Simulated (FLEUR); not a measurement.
# Energy mapping worked by hand: MnSe

Aim: get Heisenberg couplings of MnSe from the energies of collinear orders, with pencil and paper, and test them on an order left out of the fit.

Program: FLEUR MaX-R8.1. Level of theory: PBE with U = 4 eV on Mn d; all-electron FLAPW, Dirac cores, scalar-relativistic bands. Results are calculated unless marked as measured.

The database entry behind the starting cell differs from later determinations by our own check (about 0.4 % short), so it need not match the best structure at ambient conditions.

**1. The structure**

The structure is cubic, space group Fm-3m (No. 225). Conventional cell: a = 5.440 Å, b = 5.440 Å, c = 5.440 Å, α = 90.00°, β = 90.00°, γ = 90.00°. Nearest to Mn lie 6 Se at 2.72 Å. Nearest to Se lie 6 Mn at 2.72 Å. Farther neighbours and most contacts between anions are not listed.

**2. The parallel order**

All energies count from this run. A Hubbard U acts on the open shell, since semilocal functionals spread its electrons too much.

inpgen writes inp.xml from crystal.txt; cutoffs, mixing, functional, smearing and local orbitals are then set in the file. The k list default-1 (kpts.xml, not shown) is a Γ-centred 8×8×8 mesh; where the ranks do not divide the number of points, some are split in two of half the weight.

Contents of inp.xml:

```
<?xml version="1.0" encoding="UTF-8" standalone="no"?>
<fleurInput fleurInputVersion="0.39">
   <comment>
      MnSe
   </comment>
   <calculationSetup>
      <cutoffs Kmax="3.6" Gmax="10.8" GmaxXC="10.8" numbands="0"/>
      <scfLoop itmax="120" minDistance="0.0001" maxIterBroyd="15" imix="Anderson" alpha="0.05" precondParam="0.0" spinf="2.0" sdNocoIR="T"/>
      <coreElectrons ctail="T" frcor="F" kcrel="0" coretail_lmax="0"/>
      <xcFunctional name="pbe" relativisticCorrections="F"/>
      <magnetism jspins="2"/>
      <soc l_soc="F" theta="0.0" phi="0.0" spav="F"/>
      <expertModes spex="0" secvar="F"/>
      <geometryOptimization l_f="F" forcealpha="1.0" forcemix="BFGS" epsdisp="0.00001" epsforce="0.00001"/>
      <ldaU l_linMix="F" mixParam="0.05" spinf="1.0"/>
   </calculationSetup>
   <cell>
      <bzIntegration valenceElectrons="31.0" mode="hist" fermiSmearingEnergy="0.00183747">
         <kPointListSelection listName="default-1"/>
         <xi:include xmlns:xi="http://www.w3.org/2001/XInclude" href="kpts.xml"> </xi:include>
      </bzIntegration>
      <xi:include xmlns:xi="http://www.w3.org/2001/XInclude" href="sym.xml"> </xi:include>
      <bulkLattice scale="1.0">
         <bravaisMatrix>
            <row-1>    0.0000000000000000     5.1400550589120000     5.1400550589120000</row-1>
            <row-2>    5.1400550589120000     0.0000000000000000     5.1400550589120000</row-2>
            <row-3>    5.1400550589120000     5.1400550589120000     0.0000000000000000</row-3>
         </bravaisMatrix>
      </bulkLattice>
   </cell>
   <atomSpecies>
      <species name="Manganese 4.500" element="Mn" atomicNumber="25">
         <mtSphere radius="2.51" gridPoints="829" logIncrement="0.015"/>
         <atomicCutoffs lmax="10" lnonsphr="8"/>
         <electronConfig flipSpins="F">
            <coreConfig>(1s1/2) (2s1/2) (2p1/2) (2p3/2)</coreConfig>
            <valenceConfig>(3s1/2) (3p1/2) (3p3/2) (4s1/2) (3d3/2) (3d5/2)</valenceConfig>
            <stateOccupation state="(3d3/2)" spinUp="1.75" spinDown="0.25"/>
            <stateOccupation state="(3d5/2)" spinUp="3.0" spinDown="0.0"/>
         </electronConfig>
         <energyParameters s="4" p="4" d="3" f="4"/>
         <ldaU l="2" U="4.0" J="0.0" l_amf="F"/>
         <lo type="SCLO" l="0" n="3" eDeriv="0"/>
         <lo type="SCLO" l="1" n="3" eDeriv="0"/>
      </species>
      <species name="Selenium (Se)" element="Se" atomicNumber="34">
         <mtSphere radius="2.51" gridPoints="829" logIncrement="0.015"/>
         <atomicCutoffs lmax="10" lnonsphr="8"/>
         <electronConfig flipSpins="F">
            <coreConfig>(1s1/2) (2s1/2) (2p1/2) (2p3/2) (3s1/2) (3p1/2) (3p3/2)</coreConfig>
            <valenceConfig>(4s1/2) (3d3/2) (3d5/2) (4p1/2) (4p3/2)</valenceConfig>
            <stateOccupation state="(4p1/2)" spinUp="0.666667" spinDown="0.666667"/>
            <stateOccupation state="(4p3/2)" spinUp="1.333333" spinDown="1.333333"/>
         </electronConfig>
         <energyParameters s="4" p="4" d="3" f="4"/>
      </species>
   </atomSpecies>
   <atomGroups>
      <atomGroup species="Manganese 4.500">
         <relPos label="                   1">.0000000000 .0000000000 .0000000000</relPos>
         <force calculate="T" relaxXYZ="TTT"/>
      </atomGroup>
      <atomGroup species="Selenium (Se)">
         <relPos label="                   2">1.000/2.000 1.000/2.000 1.000/2.000</relPos>
         <force calculate="T" relaxXYZ="TTT"/>
      </atomGroup>
   </atomGroups>
   <output dos="F" band="F" slice="F">
      <bandDOS minEnergy="-.5*Htr" maxEnergy="0.5*Htr" sigma="0.015" storeEVData="T"/>
      <plotting iplot="0" polar="F">
         <plot TwoD="T" vec1="  1.0  0.0  0.0" vec2="  0.0  1.0  0.0" vec3="  0.0  0.0  1.0" zero="  0.0  0.0  0.0" file="plot"/>
      </plotting>
      <moessbauerParams electricFieldGradient="F" isomerShift="F" coreHyperfine="F" valenceHyperfine="F"/>
   </output>
</fleurInput>
```

Contents of crystal.txt:

```
MnSe
&input film=F cartesian=F /
0.00000000000  2.72000000000  2.72000000000
2.72000000000  0.00000000000  2.72000000000
2.72000000000  2.72000000000  0.00000000000
1.8897261246
1.0 1.0 1.0

2
25 0.00000000000  0.00000000000  0.00000000000 : 4.500
34 0.50000000000  0.50000000000  0.50000000000

&kpt div1=8 div2=8 div3=8 gamma=T /
```

Run with:

```sh
> OMP_NUM_THREADS=1 inpgen -f crystal.txt > inpgen.log  # inp.xml is then edited as shown
> OMP_NUM_THREADS=1 mpirun -n 4 fleur_MPI > fleur.log
```

The program printed:

```text
Welcome to FLEUR        (www.flapw.de)
      MaX-Release 8.1          (www.max-centre.eu)

 ========== k-point set info ==========
 Selected k-point list: default-1
 k-point list type: mesh
 0 x 0 x 0
 Number of k points: 32

 [... set-up left out ...]
 no density matrix found ... skipping LDA+U
 Reset of history
 Iteration:     1   Distance:       5.12161707 me/bohr^3
 Iteration:     2   Distance:       7.21476604 me/bohr^3
 Iteration:     3   Distance:       6.82366667 me/bohr^3
 Iteration:     4   Distance:       2.25395158 me/bohr^3
[...]
[... left out ...]
            <freeEnergy value="-3588.8658389300"/>
            <extrapolationTo0K value="-3588.8658389300"/>
         </totalEnergy>
         [... left out ...]
         <ldaUDensityMatrixConvergence>
            <distance spin="1" distance="0.000000"/>
            <distance spin="2" distance="0.000002"/>
         </ldaUDensityMatrixConvergence>
         <densityConvergence units="me/bohr^3">
            <chargeDensity spin="1" distance="0.0000305019"/>
            <chargeDensity spin="2" distance="0.0000493448"/>
            <overallChargeDensity distance="0.0000620975"/>
            <spinDensity distance="0.0000536138"/>
         </densityConvergence>
      </iteration>
```

It took 21 s on 4 MPI ranks of Intel Xeon Platinum 8375C at 2.90GHz (Ice Lake), shared host; peak memory 0.27 GiB.

Spin moment in the muffin-tin sphere by atom:

| atom | spin moment in the muffin-tin sphere (μB) |
| --- | --- |
| Mn1 | 4.70 |
| Se2 | 0.09 |

This step gave:

- free energy: -97658.0145 eV
- program's band gap on this mesh (in a metal only a level spacing): 1.304 eV
- magnetization: 5 μB
- final state: ferromagnetic

After 15 cycles the largest moment stands at 4.70 μB.

**3. The orders used for the fit**

The other orders were run with the same settings, on meshes that hold the same points. Free energies are divided by the number of Mn atoms; q is in fractions of the reciprocal vectors of the first run's cell.

| order | atoms | mesh | free energy (eV) | eV per Mn | largest moment (μB) |
| --- | --- | --- | --- | --- | --- |
| F + | 2 | 8×8×8 | -97658.0145 | -97658.0145 | 4.70 |
| AF q=(0,1/2,1/2) +- | 4 | 8×4×8 | -195316.0468 | -97658.0234 | 4.68 |

**4. Counting neighbours**

With E = −Σ J e_i·e_j over ordered pairs of unit vectors, turning a neighbour from parallel to opposed costs 2J a Mn atom. So an order lies 2 Σ n J over the parallel one, n being the opposed neighbours in each shell.

```csv
shell,distance (Å),neighbours,"opposed in AF q=(0,1/2,1/2) +-","opposed in AF q=(0,0,1/2) +-"
J1,3.85,12,8,6
J2,5.44,6,0,6
```

Only J1 is kept.

**5. Solving**

```
2 × 8 × J1 = -8.9 meV    (AF q=(0,1/2,1/2) +-)
J1 = -0.56 meV
```

**6. The test**

The couplings now give the orders that were left out:

```
2 × 6 × (-0.56) = -6.7 meV    (AF q=(0,0,1/2) +-)
```

The runs themselves:

```
            order  atoms   mesh  free energy (eV)    eV per Mn  largest moment (μB)  over the parallel order (meV)  foretold (meV)
AF q=(0,0,1/2) +-      4  8×8×4      -195316.0870  -97658.0435                 4.62                          -29.0            -6.7
```

**7. One more shell**

One try is to add the next shell, though changing moments can also cause the miss. Both differences then fix both couplings, and no order is left for a test.

```
2 × 8 × J1 = -8.9 meV    (AF q=(0,1/2,1/2) +-)
2 × 6 × J1 + 2 × 6 × J2 = -29.0 meV    (AF q=(0,0,1/2) +-)
J1 = -0.56 meV
J2 = -1.86 meV
```

**8. Summary of results**

| Quantity | Value |
| --- | --- |
| effective coupling of the reversed pairs, counted on J1 (Mn–Mn at 3.85 Å) | -0.56 meV |
| largest miss on the orders left out | 22 meV |
| J1 with two shells | -0.56 meV |
| J2 with two shells | -1.86 meV |

**Reading.** The model misses the order left out by 22 meV, 77 % of the largest distance from the parallel order, so it fails: these couplings alone don't describe the crystal. With the next shell added the couplings are J1 = -0.56 and J2 = -1.86 meV, untested. The largest moments of the orders differ by 1.7 % of the greatest. One difference fixes one number: it sums all reversed shells and need not be the coupling of the nearest one, even in sign.

[Logs and program files are shortened in this print: banners, set-up blocks, solver, clock and traceback lines can be left out without a mark of their own.]

[Logs are printed without paths, hosts, clocks, repeated set-up lines and the standing remarks that a program may print on its own settings, such as how far it seeks lower states.]

[Hosts, paths, dates, database ids (printed as entryN), source tags and the programs' standing remarks are cut or masked in the printed files.]

[Where a cell is said to come from a database of computed structures, the database is the Materials Project.]
